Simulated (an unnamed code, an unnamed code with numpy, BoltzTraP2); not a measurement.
# TlBr: deformation potentials from strained cells, part 2 of 2

Wanted: volume and shear deformation potentials of TlBr, with elastic constants from the same runs. The cell was relaxed beforehand at this level; its volume lies 11.3 % under that of the starting entry.

unnamed code; DFT LDA, scalar-relativistic, plane waves, PAW.

So far. Step 6 (Strained cell: along z, +0.5 %): At this level the gap is 1.51 eV on the k-mesh of the self-consistent run, which can miss the band edges. Step 7 (Strained cell: along z, -0.5 %): The run ends at a pressure of 0.13 GPa.

## 8. Strained cell: shear along [111], +0.5 % (continued)

From the run's Fermi level; bands 1 to 10 are filled. Levels at the listed points:

```csv
k1,k2,k3,band 8 (eV),band 9 (eV),band 10 (eV),band 11 (eV),band 12 (eV),band 13 (eV)
0,0.5,0,-2.736,-2.715,-0.7656,0.7219,2.893,2.952
0.5,0,0,-2.736,-2.715,-0.7656,0.7219,2.893,2.952
0,0,0.5,-2.736,-2.715,-0.7656,0.7219,2.893,2.952
0.5,0.5,0.5,-2.698,-2.698,-0.7218,0.7729,3.019,3.019
0,0.5,0,-2.736,-2.715,-0.7656,0.7219,2.893,2.952
0.5,0,0,-2.736,-2.715,-0.7656,0.7219,2.893,2.952
0,0,0.5,-2.736,-2.715,-0.7656,0.7219,2.893,2.952
0.5,0.5,0.5,-2.698,-2.698,-0.7218,0.7729,3.019,3.019
```

The run ends at a pressure of 0.00 GPa.

## 9. Strained cell: shear along [111], -0.5 %

The opposite sign, so that central differences cancel the even orders.

The cell differs from the one that the last finished run ended in (a 4.564 → 4.518 Å, b 4.564 → 4.518 Å, c 4.564 → 4.518 Å, α 59.3 → 60.7°, β 59.3 → 60.7°, γ 59.3 → 60.7°).

Contents of input.yaml:

```yaml
crystal:
  lattice:
    - [-0.0321080399, 3.1947499702, 3.1947499702]
    - [3.1947499702, -0.0321080399, 3.1947499702]
    - [3.1947499702, 3.1947499702, -0.0321080399]
  atoms:
    - { symbol: Tl, position: [0.0, 0.0, 0.0] }
    - { symbol: Br, position: [0.5, 0.5, 0.5] }
kpoints:
  mp_grid: { grid: [6, 6, 6] }
hamiltonian:
  xc: lda
scf:
  occupations: { method: gaussian, width: 0.01 }
  n_extra_bands: 6
output:
  forces: true
  stress: true
  eigenvalues: true
  eigenstates:
    kpoints:
      - [0.0, 0.5, 0.0]
      - [0.5, 0.0, 0.0]
      - [0.0, 0.0, 0.5]
      - [0.5, 0.5, 0.5]
      - [0.0, 0.5, 0.0]
      - [0.5, 0.0, 0.0]
      - [0.0, 0.0, 0.5]
      - [0.5, 0.5, 0.5]
  write_potential: true
  volumetric_format: npy
```

The run is started by

```bash
$ dft run input.yaml --threads 2 --pin off --max-ram 5120MiB --backend cpu --events-out ev --progress --plain --runs-dir out
```

Numbers of over 12 decimals in the logs are rounded to 6 here.

The log of the run:

```text
[...]
Crystal: 2 atoms, lattice volume = 66.197 Å³
Basis set: ecut = 420 eV, 1291 PW (Γ)
Bands: 16, of which v1, the nominal top of the filled ones, is band 10 counted from 1 (9 counted from 0)
Symmetry: 12 space group operations
[...]
k-points: 32 of 216
[...]
k-point 0: bands = [... 6 lower, 0.2697, 2.6705, 2.6705, 2.7308, 11.0771, 11.0771, 11.0972, 12.5488, ... 2 higher]
  k-point 1: bands = [... 6 lower, -0.1939, 2.7293, 2.7751, 3.2551, 9.2797, 10.1580, 10.1938, 12.3814, ... 2 higher]
  k-point 2: bands = [... 6 lower, -0.8457, 2.8583, 2.8875, 4.2545, 7.3525, 9.0310, 9.0849, 12.7434, ... 2 higher]
  k-point 31: bands = [... 6 lower, -1.0527, 2.9122, 2.9122, 4.8634, 6.3506, 8.5244, 8.5244, 13.5558, ... 2 higher]
[key lines of the parts left out:]
SCF converged after 6 iterations
Free energy (F): -13841.888687 eV
Fermi energy:    5.629237 eV
P = ⅓ Tr σ = -0.0027 GPa (-0.027 kbar)
```

It took 1 s on 2 threads of Intel Xeon Platinum 8488C (Sapphire Rapids), shared host; peak memory 0.38 GiB.

From the run's Fermi level; bands 1 to 10 are filled. Levels at the listed points:

```csv
k1,k2,k3,band 8 (eV),band 9 (eV),band 10 (eV),band 11 (eV),band 12 (eV),band 13 (eV)
0,0.5,0,-2.7,-2.68,-0.7214,0.7686,2.962,3.025
0.5,0,0,-2.7,-2.68,-0.7214,0.7686,2.962,3.025
0,0,0.5,-2.7,-2.68,-0.7214,0.7686,2.962,3.025
0.5,0.5,0.5,-2.717,-2.717,-0.7658,0.7213,2.895,2.895
0,0.5,0,-2.7,-2.68,-0.7214,0.7686,2.962,3.025
0.5,0,0,-2.7,-2.68,-0.7214,0.7686,2.962,3.025
0,0,0.5,-2.7,-2.68,-0.7214,0.7686,2.962,3.025
0.5,0.5,0.5,-2.717,-2.717,-0.7658,0.7213,2.895,2.895
```

The run ends at a pressure of 0.00 GPa.

## 10. Deformation potentials

Levels of different cells share no zero. Differences between bands need none; single edges are taken against the potential at the nuclei and a deep semicore band.

This step: DFT LDA, scalar-relativistic, plane waves, PAW (unnamed code with numpy post-processing).

This step gave:

```
bulk modulus                            : 26.4 GPa
conduction volume potential             : -2.289 eV, from the deepest semicore band
valence volume potential                : -6.654 eV, from the deepest semicore band
C11                                     : 63.1 GPa
C12                                     : 8.1 GPa
C44                                     : 2.8 GPa
Ξu of the L valleys                     : 3.685 eV, Herring-Vogt Xi_u of that conduction valley
volume deformation potential of the gap : 4.365 eV, dE_gap/dlnV
pressure coefficient of the gap         : -165.3 meV/GPa
```

Central differences at +-0.005; hydro per unit volume strain; trig: xy = yz = xz; mean over a degenerate set; potential at the nuclei: smooth potential under a Gaussian of 0.2 Å, mean over atoms; neither reference gives absolute potentials. Deformation, by row:

```csv
strain,band,point,kx (Å⁻¹),ky (Å⁻¹),kz (Å⁻¹),"dE/d(strain), from the electrostatic potential at the nuclei (eV)",the same from the deepest semicore band (eV),lowest branch less the mean (eV),highest branch less the mean (eV)
hydro,conduction,L,-0.489,0.489,-0.489,0.079,-2.289,-,-
hydro,valence,L,-0.489,0.489,-0.489,-4.285,-6.654,-,-
zz,conduction,L,-0.489,0.489,-0.489,0.082,-2.29,-,-
zz,valence,L,-0.489,0.489,-0.489,-4.284,-6.657,-,-
trig,conduction,L,-0.489,0.489,-0.489,-2.454,-2.46,-,-
trig,conduction,L,-0.489,-0.489,-0.489,7.373,7.367,-,-
trig,valence,L,-0.489,0.489,-0.489,-2.2,-2.206,-,-
trig,valence,L,-0.489,-0.489,-0.489,6.621,6.615,-,-
```

One per cent more volume, by uniform scaling, moves the gap of 1.49 eV by +44 meV.

## 11. Summary of results

```json
{
  "bulk modulus": "26.4 GPa",
  "conduction volume potential": "-2.289 eV, from the deepest semicore band",
  "valence volume potential": "-6.654 eV, from the deepest semicore band",
  "C11": "63.1 GPa",
  "C12": "8.1 GPa",
  "C44": "2.8 GPa",
  "Ξu of the L valleys": "3.685 eV, Herring-Vogt Xi_u of that conduction valley",
  "volume deformation potential of the gap": "4.365 eV, dE_gap/dlnV",
  "pressure coefficient of the gap": "-165.3 meV/GPa"
}
```

In words: The gap changes by 4.37 eV per unit of uniform volume strain, and by -165 meV per GPa of hydrostatic pressure. Uniform shrinking of the cell narrows the gap. A shear along [111] splits the equivalent conduction valleys, which repopulates them and changes the conductivity mass. Differences between bands need no reference. Shifts of a single edge depend on the reference, and neither one used here is absolute. Spin–orbit coupling is left out, which can shift and split bands of the heavier elements.

[Launcher and loader lines and one remark on files are left out of these logs.]

[Logs are printed without paths, hosts, clocks, repeated set-up lines and the standing remarks that a program may print on its own settings, such as how far it seeks lower states.]

[Hosts, paths, dates, database ids (printed as entryN), source tags and the programs' standing remarks are cut or masked in the printed files.]
